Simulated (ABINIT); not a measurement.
# TePb (Fm-3m): a self-consistent loop beyond G0W0, cycle by cycle

Aim: iterate the self-energy on TePb (Fm-3m) and follow the gap from cycle to cycle.

Method: PBE and many-body steps on it, plane waves, in ABINIT 10.8.3.

**The experiments to reproduce.**

- Gap 0.19 eV: direct gap at L; earlier experiment (Expt. column of Table 1); 4 K; bulk crystal (literature value) (quoted in “Electronic band structure of epitaxial PbTe (111) thin films observed by angle-resolved photoemission spectroscopy”, 2017, arxiv:1704.07516).

- Gap 0.37 eV: thermally activated gap from Seebeck maximum; Seebeck coefficient maximum; bulk crystal (Bridgman-grown p-type crystal, maximum near 450-500 K) (“Site-Specific Contributions to the Band Inversion in a Topological Crystalline Insulator”, 2015, arxiv:1506.06328).

- Gap 0.32 eV: direct gap at L; earlier experiment (Expt. column of Table 1); 300 K; bulk crystal (literature value) (quoted in “Electronic band structure of epitaxial PbTe (111) thin films observed by angle-resolved photoemission spectroscopy”, 2017, arxiv:1704.07516).

### 1. The structure

It takes space group Fm-3m (No. 225, cubic). Conventional cell: a = 6.462 Å, b = 6.462 Å, c = 6.462 Å, α = 90.00°, β = 90.00°, γ = 90.00°. Nearest to Te lie 6 Pb at 3.23 Å. Nearest to Pb lie 6 Te at 3.23 Å. Farther neighbours and most contacts between anions are not listed.

The cell and positions come from the Crystallography Open Database and are kept as given unless a step says otherwise. Spin-orbit coupling is left out unless a step names it.

### 2. Empty states on the mesh, 4×4×4 mesh, 144 bands

This step: ABINIT 10.8.3; DFT, PBE, plane waves, norm-conserving pseudopotentials.

The sums over transitions need many empty states on a uniform mesh; this step solves for them.

run.abi

```
acell 3*1.0 Angstrom
rprim 
  -0.000000000000 3.231000000000 3.231000000000
  3.231000000000 0.000000000000 3.231000000000
  3.231000000000 3.231000000000 0.000000000000
ntypat 2
znucl 52 82
natom 2
typat 1 2
xred 
  0.500000000000 0.500000000000 0.500000000000
  0.000000000000 0.000000000000 0.000000000000
pp_dirpath "pseudos"
pseudos "Te.upf, Pb.upf"
ecut 39
ngkpt 4 4 4
nshiftk 1
shiftk 0 0 0
kptopt 1
chksymbreak 0
iscf -2
irdden 1
istwfk *1
nband 144
nbdbuf 12
tolwfr 1e-09
nstep 60
prtvol 0
indata_prefix "in"
outdata_prefix "out"
tmpdata_prefix "tmp"
```

Started as:

```
$ OMP_NUM_THREADS=1 mpirun -n 8 abinit run.abi > log
```

Numbers of over 12 decimals in the logs are rounded to 6 here.

The log of the run:

```text
.Version 10.8.3 of ABINIT. v10.8.2 released Aug 2026.

 Symmetries : space group Fm -3 m (#225); Bravais cF (face-center cubic)
[... echo of the input left out ...]
== DATASET  1 ==================================================================
-   mpi_nproc: 8, omp_nthreads: 1 (-1 if OMP is not activated)

--- !DatasetInfo
iteration_state: {dtset: 1, }
dimensions: {natom: 2, nkpt: 8, mband: 144, nsppol: 1, nspinor: 1, nspden: 1, mpw: 5346, }
cutoff_energies: {ecut:  39.0, pawecutdg:  -1.0, }
[...]
2.70370    2.77429    2.77429    2.79274    2.79274    2.79274    2.83447    2.83447
   2.83447    2.91907    2.92626    2.95976    2.95977    2.95979    3.03713    3.03975
 prteigrs : prtvol=0 or 1, do not print more k-points.

== END DATASET(S) ==============================================================
================================================================================

 -outvars: echo values of variables after computation  --------
            nband         144
             nkpt           8
          spgroup         225
 [... the other variables as echoed above ...]

 Calculation completed.
```

It took 65 s on 8 MPI ranks of Intel Xeon Platinum 8488C (Sapphire Rapids), shared host; peak memory 0.77 GiB; 8.5 min of CPU time.

Numbers from this step:

```
gap                                                           : 0.7388 eV
k of the valence top                                          : 0.5, 0, 0
k of the conduction bottom                                    : 0.5, 0, 0
least direct gap                                              : 0.7388 eV
k points computed                                             : 8
lowest point of the top converged band, above the valence top : 68.7653 eV
```

On this mesh the gap is 0.739 eV.

The density comes from a self-consistent run that is not shown.

### 3. Screening, 4×4×4 mesh, 132 bands, screening to 136.1 eV

The RPA dielectric matrix is built and inverted for each q.

This step: RPA screening on PBE, plane waves, norm-conserving pseudopotentials.

Changes to run.abi since step 2:

```diff
@@ -20,10 +20,11 @@
 chksymbreak 0
-iscf -2
-irdden 1
 istwfk *1
-nband 144
-nbdbuf 12
-tolwfr 1e-09
-nstep 60
-prtvol 0
+occopt 1
+irdwfk 1
+optdriver 3
+nband 132
+ecuteps 5
+inclvkb 2
+awtr 1
+symchi 1
 indata_prefix "in"
```

The log of the run:

```text
.Version 10.8.3 of ABINIT. v10.8.2 released Aug 2026.

 Symmetries : space group Fm -3 m (#225); Bravais cF (face-center cubic)
[... echo of the input left out ...]
== DATASET  1 ==================================================================
-   mpi_nproc: 8, omp_nthreads: 1 (-1 if OMP is not activated)

--- !DatasetInfo
iteration_state: {dtset: 1, }
dimensions: {natom: 2, nkpt: 8, mband: 132, nsppol: 1, nspinor: 1, nspden: 1, mpw: 5346, }
cutoff_energies: {ecut:  39.0, pawecutdg:  -1.0, }
electrons: {nelect:   4.60000000E+01, charge:   0.00000000E+00, occopt:   1.00000000E+00, tsmear:   1.00000000E-02, }

 SCREENING: Calculation of the susceptibility and dielectric matrices

 Based on a program developped by R.W. Godby, V. Olevano, G. Onida, and L. Reining.
 Incorporated in ABINIT by V. Olevano, G.-M. Rignanese, and M. Torrent.
.Using double precision arithmetic ; gwpc =  8

[... cell and pseudopotentials left out ...]
--------------------------------------------------------------------------------

 ==== K-mesh for the wavefunctions ====
 Number of points in the irreducible wedge :     8
[... list of points left out ...]
 Together with 48 symmetry operations and time-reversal symmetry
 yields    64 points in the full Brillouin Zone.

 ==== Q-mesh for the screening function ====
 Number of points in the irreducible wedge :     8
[... list of points left out ...]
 Together with 48 symmetry operations and time-reversal symmetry
 yields    64 points in the full Brillouin Zone.

 setmesh: FFT mesh size selected  =    36x   36x   36
          total number of points  =        46656

 vcoul_init : cutoff-mode = AUXILIARY_FUNCTION
 q-points for optical limit:   1
     1)      0.000010    0.000020    0.000030

- screening: taking advantage of time-reversal symmetry
- Maximum band index for partially occupied states nbvw = 23
- Remaining bands to be divided among processors   nbcw = 109
- Number of bands treated by each node ~13

 Number of electrons calculated from density =   46.0000; Expected =   46.0000
 average of density, n =  0.101046
 r_s =    1.3319
 omega_plasma =   30.6631 [eV]

 calculating chi0 at frequencies [eV] :
  1    0.000000E+00    0.000000E+00
  2    0.000000E+00    3.066308E+01

--------------------------------------------------------------------------------
  q-point number  1        q = ( 0.000000, 0.000000, 0.000000) [r.l.u.]
--------------------------------------------------------------------------------
[... chi0 elements left out ...]
 For q-point:  0.000010 0.000020 0.000030
  dielectric constant =  38.5439
  dielectric constant without local fields =  41.2381

  Average fulfillment of the sum rule on Im[epsilon] for q-point    1 :     65.93  [%]
[... wings left out ...]
  q-point number  2        q = ( 0.250000, 0.000000, 0.000000) [r.l.u.]
--------------------------------------------------------------------------------
[... chi0 elements left out ...]
  Average fulfillment of the sum rule on Im[epsilon] for q-point    2 :     78.29  [%]

 [... 6 further q-points ...]
```

It took 2 min on 8 MPI ranks; peak memory 2.9 GiB; 16 min of CPU time.

Numbers from this step:

| Quantity | Value |
| --- | --- |
| ε∞ with local fields, on this mesh, along the program's q direction | 38.54 |
| the same without local fields | 41.24 |
| plasma frequency | 30.66 eV |
| plane waves in the screening matrix | 259 |

Local fields lower ε∞ by 7 %.

### 4. G0W0

The self-energy is evaluated for the states that the input lists, and the levels follow from it, in one-shot runs by the linearised quasiparticle equation.

This step: G0W0 on PBE, plane waves, norm-conserving pseudopotentials.

Changes to run.abi since step 3:

```diff
@@ -23,8 +23,17 @@
 irdwfk 1
-optdriver 3
+optdriver 4
 nband 132
+gwcalctyp 0
+ecutsigx 39
+symsigma 1
+nkptgw 2
+kptgw 
+  0.5000000000 0.0000000000 0.0000000000
+  0.0000000000 0.0000000000 0.0000000000
+bdgw 
+  21 26
+  21 26
 ecuteps 5
-inclvkb 2
-awtr 1
-symchi 1
+irdscr 1
+ppmodel 1
 indata_prefix "in"
```

The log of the run:

```text
.Version 10.8.3 of ABINIT. v10.8.2 released Aug 2026.

 Symmetries : space group Fm -3 m (#225); Bravais cF (face-center cubic)
[... echo of the input left out ...]
== DATASET  1 ==================================================================
-   mpi_nproc: 8, omp_nthreads: 1 (-1 if OMP is not activated)

--- !DatasetInfo
iteration_state: {dtset: 1, }
dimensions: {natom: 2, nkpt: 8, mband: 132, nsppol: 1, nspinor: 1, nspden: 1, mpw: 5346, }
cutoff_energies: {ecut:  39.0, pawecutdg:  -1.0, }
electrons: {nelect:   4.60000000E+01, charge:   0.00000000E+00, occopt:   1.00000000E+00, tsmear:   1.00000000E-02, }

 SIGMA: Calculation of the GW corrections

 Based on a program developped by R.W. Godby, V. Olevano, G. Onida, and L. Reining.
 Incorporated in ABINIT by V. Olevano, G.-M. Rignanese, and M. Torrent.
.Using double precision arithmetic ; gwpc =  8

[... cell and pseudopotentials left out ...]
--------------------------------------------------------------------------------

 ==== K-mesh for the wavefunctions ====
 Number of points in the irreducible wedge :     8
[... list of points left out ...]
 Together with 48 symmetry operations and time-reversal symmetry
 yields    64 points in the full Brillouin Zone.

 ==== Q-mesh for screening function ====
 Number of points in the irreducible wedge :     8
[... list of points left out ...]
 Together with 48 symmetry operations and time-reversal symmetry
 yields    64 points in the full Brillouin Zone.

 vcoul_init : cutoff-mode = AUXILIARY_FUNCTION
 q-points for optical limit:   1
     1)      0.000010    0.000020    0.000030
 setmesh: FFT mesh size selected  =    50x   50x   50
          total number of points  =       125000

 Number of electrons calculated from density =   46.0000; Expected =   46.0000
 average of density, n =  0.101046
 r_s =    1.3319
 omega_plasma =   30.6631 [eV]

 === KS Band Gaps ===
  >>>> For spin  1
   Minimum direct gap =   0.7389 [eV], located at k-point      :   0.5000  0.0000  0.0000
   Fundamental gap    =   0.7389 [eV], Top of valence bands at :   0.5000  0.0000  0.0000
                                       Bottom of conduction at :   0.5000  0.0000  0.0000
 SIGMA fundamental parameters:
 PLASMON POLE MODEL  1
 number of plane-waves for SigmaX                 5209
 number of plane-waves for SigmaC and W            259
 number of plane-waves for wavefunctions          5209
 number of bands                                   132
 number of independent spin polarizations            1
 number of spinorial components                      1
 number of k-points in IBZ                           8
 number of q-points in IBZ                           8
 number of symmetry operations                      48
 number of k-points in BZ                           64
 number of q-points in BZ                           64
 number of frequencies for dSigma/dE                 9
 frequency step for dSigma/dE [eV]                0.25
 number of omega for Sigma on real axis              0
 max omega for Sigma on real axis  [eV]           0.00
 zcut for avoiding poles [eV]                     0.10

 EPSILON^-1 parameters (SCR file):
 dimension of the eps^-1 matrix on file            259
 dimension of the eps^-1 matrix used               259
 number of plane-waves for wavefunctions          5209
 number of bands                                   132
 number of q-points in IBZ                           8
 number of frequencies                               2
 number of real frequencies                          1
 number of imag frequencies                          1

 matrix elements of self-energy operator (all in [eV])

 Perturbative Calculation

--- !SelfEnergy_ee
iteration_state: {dtset: 1, }
kpoint     : [   0.500,    0.000,    0.000, ]
spin       : 1
KS_gap     :    0.739
QP_gap     :    0.865
Delta_QP_KS:    0.127
data: !SigmaeeData |
     Band     E0 <VxcDFT>   SigX SigC(E0)      Z dSigC/dE  Sig(E)    E-E0       E
       21   6.340 -12.692 -14.527   1.345   0.791  -0.265 -13.080  -0.388   5.952
       22   6.340 -12.692 -14.527   1.345   0.791  -0.265 -13.080  -0.388   5.952
       23   7.229 -13.010 -13.885   0.603   0.800  -0.251 -13.227  -0.217   7.012
       24   7.968 -10.337  -7.126  -3.323   0.809  -0.236 -10.427  -0.091   7.877
       25   8.507 -10.665  -7.476  -3.287   0.807  -0.239 -10.745  -0.080   8.427
       26   8.507 -10.665  -7.476  -3.287   0.807  -0.239 -10.745  -0.080   8.427

--- !SelfEnergy_ee
iteration_state: {dtset: 1, }
kpoint     : [   0.000,    0.000,    0.000, ]
spin       : 1
KS_gap     :    5.425
QP_gap     :    5.941
Delta_QP_KS:    0.515
data: !SigmaeeData |
     Band     E0 <VxcDFT>   SigX SigC(E0)      Z dSigC/dE  Sig(E)    E-E0       E
[...]
24  11.309 -11.610  -7.068  -4.406   0.793  -0.260 -11.502   0.108  11.417
       25  11.309 -11.610  -7.068  -4.406   0.793  -0.260 -11.502   0.108  11.417
       26  11.309 -11.610  -7.068  -4.406   0.793  -0.260 -11.502   0.108  11.417

== END DATASET(S) ==============================================================
================================================================================

 -outvars: echo values of variables after computation  --------
           etotal      0.0000000000E+00
            nband         132
             nkpt           8
          spgroup         225
 [... the other variables as echoed above ...]

 Calculation completed.
```

Wall time 21 s (8 MPI ranks); peak memory 2.2 GiB; 2.7 min of CPU time.

Numbers from this step:

| Quantity | Value |
| --- | --- |
| G0W0 gap on the points computed | 0.8650 eV |
| starting gap on the mesh | 0.7388 eV |
| k of the valence top | 0.5, 0, 0 |
| k of the conduction bottom | 0.5, 0, 0 |
| Z at the valence top | 0.8 |
| Z at the conduction bottom | 0.809 |
| least direct G0W0 gap on the computed points | 0.8650 eV |

The gap on the mesh goes from 0.74 eV to 0.87 eV, a correction of +0.13 eV.

### 5. Self-consistent COHSEX, cycle 1

This step: self-consistent COHSEX on PBE, plane waves, norm-conserving pseudopotentials.

Changes to run.abi since step 4:

```diff
@@ -25,15 +25,27 @@
 nband 132
-gwcalctyp 0
+gwcalctyp 27
 ecutsigx 39
-symsigma 1
-nkptgw 2
+symsigma 0
+nkptgw 8
 kptgw 
+  0.0000000000 0.0000000000 0.0000000000
+  0.2500000000 0.0000000000 0.0000000000
   0.5000000000 0.0000000000 0.0000000000
-  0.0000000000 0.0000000000 0.0000000000
+  0.2500000000 0.2500000000 0.0000000000
+  0.5000000000 0.2500000000 0.0000000000
+  -0.2500000000 0.2500000000 0.0000000000
+  0.5000000000 0.5000000000 0.0000000000
+  -0.2500000000 0.5000000000 0.2500000000
 bdgw 
-  21 26
-  21 26
+  19 30
+  19 30
+  19 30
+  19 30
+  19 30
+  19 30
+  19 30
+  19 30
 ecuteps 5
 irdscr 1
-ppmodel 1
+rhoqpmix 0.3
 indata_prefix "in"
```

The log of the run:

```text
.Version 10.8.3 of ABINIT. v10.8.2 released Aug 2026.

 Symmetries : space group Fm -3 m (#225); Bravais cF (face-center cubic)
[... echo of the input left out ...]
== DATASET  1 ==================================================================
-   mpi_nproc: 8, omp_nthreads: 1 (-1 if OMP is not activated)

--- !DatasetInfo
iteration_state: {dtset: 1, }
dimensions: {natom: 2, nkpt: 8, mband: 132, nsppol: 1, nspinor: 1, nspden: 1, mpw: 5346, }
cutoff_energies: {ecut:  39.0, pawecutdg:  -1.0, }
electrons: {nelect:   4.60000000E+01, charge:   0.00000000E+00, occopt:   1.00000000E+00, tsmear:   1.00000000E-02, }

 SIGMA: Calculation of the GW corrections

 Based on a program developped by R.W. Godby, V. Olevano, G. Onida, and L. Reining.
 Incorporated in ABINIT by V. Olevano, G.-M. Rignanese, and M. Torrent.
.Using double precision arithmetic ; gwpc =  8

[... cell and pseudopotentials left out ...]
--------------------------------------------------------------------------------

 ==== K-mesh for the wavefunctions ====
 Number of points in the irreducible wedge :     8
[... list of points left out ...]
 Together with 48 symmetry operations and time-reversal symmetry
 yields    64 points in the full Brillouin Zone.

 ==== Q-mesh for screening function ====
 Number of points in the irreducible wedge :     8
[... list of points left out ...]
 Together with 48 symmetry operations and time-reversal symmetry
 yields    64 points in the full Brillouin Zone.

 vcoul_init : cutoff-mode = AUXILIARY_FUNCTION
 q-points for optical limit:   1
     1)      0.000010    0.000020    0.000030
 setmesh: FFT mesh size selected  =    50x   50x   50
          total number of points  =       125000

 Number of electrons calculated from density =   46.0000; Expected =   46.0000
[...]
--- !SelfEnergy_ee
iteration_state: {dtset: 1, }
kpoint     : [  -0.250,    0.500,    0.250, ]
spin       : 1
KS_gap     :    2.035
QP_gap     :    2.730
Delta_QP_KS:    0.695
data: !SigmaeeData |
     Band     E_DFT   <VxcDFT>   E(N-1)  <Hhartree>   SigX  SigC[E(N-1)]    Z     dSigC/dE  Sig[E(N)]  DeltaE  E(N)_pert E(N)_diago
[...]
29    18.422   -11.321    18.422    29.743    -5.603    -6.910     1.000     0.000   -12.513    -1.192    17.230    17.198
       30    18.426   -11.114    18.426    29.540    -5.412    -6.930     1.000     0.000   -12.342    -1.228    17.198    17.230

 New Fermi energy :        2.094328E-01 Ha ,    5.698958E+00 eV

 === QP Band Gaps ===
  >>>> For spin  1
   Minimum direct gap =   1.2102 [eV], located at k-point      :   0.5000  0.0000  0.0000
   Fundamental gap    =   1.2102 [eV], Top of valence bands at :   0.5000  0.0000  0.0000
                                       Bottom of conduction at :   0.5000  0.0000  0.0000

 writing QP data on file : out_QPS

 Convergence of QP corrections
 >>>>> For spin  1 <<<<<
.  kptgw no:  1; Maximum DeltaE = (     NaN     NaN) for band index:  1
.  kptgw no:  2; Maximum DeltaE = (********   0.000) for band index:  1
.  kptgw no:  3; Maximum DeltaE = (  -1.395   0.000) for band index:  1
.  kptgw no:  4; Maximum DeltaE = (  -1.566   0.000) for band index:  1
.  kptgw no:  5; Maximum DeltaE = (  -1.634   0.000) for band index:  1
.  kptgw no:  6; Maximum DeltaE = (  -1.595   0.000) for band index:  1
.  kptgw no:  7; Maximum DeltaE = (  -1.512   0.000) for band index:  1
.  kptgw no:  8; Maximum DeltaE = (  -1.625   0.000) for band index:  1

== END DATASET(S) ==============================================================
================================================================================

 -outvars: echo values of variables after computation  --------
           etotal      0.0000000000E+00
            nband         132
             nkpt           8
          spgroup         225
 [... the other variables as echoed above ...]

 Calculation completed.
```

Run time: 2.4 min. Hardware: 8 MPI ranks; peak memory 3.4 GiB.

Numbers from this step:

| Item | Value |
| --- | --- |
| quasiparticle gap on the mesh | 1.21 eV |
| gap of the density functional on the mesh | 0.7388 eV |
| k of the valence top | 0.5, 0, 0 |
| k of the conduction bottom | 0.5, 0, 0 |
| Z at the valence top | 1 |
| Z at the conduction bottom | 1 |
| least direct quasiparticle gap on the computed points | 1.21 eV |

Against G0W0 in ABINIT (4×4×4 mesh, 132 bands, screening to 136.1 eV, Godby-Needs plasmon pole), the gap moves by +0.345 eV.

(Part 1 of 4 ends here.)

[Paths, hosts, dates, memory and timing lines, banners, echoed tables and standing remarks are left out of the program output.]

[Logs are printed without paths, hosts, clocks, repeated set-up lines and the standing remarks that a program may print on its own settings, such as how far it seeks lower states.]

[Runs of the session that timed out or met a known fault of the program may be left out.]

[Hosts, paths, dates, database ids (printed as entryN), source tags and the programs' standing remarks are cut or masked in the printed files.]

[G0W0 gaps are taken among the corrected bands and points alone; a level outside them can change the order at an edge.]

[Where the unnamed code stands beside ABINIT at settings called matched, ABINIT's density can come from a denser mesh and the files from another edition; pairs whose starting gaps differed by over 0.03 eV were left out, so agreement reads better than it is.]
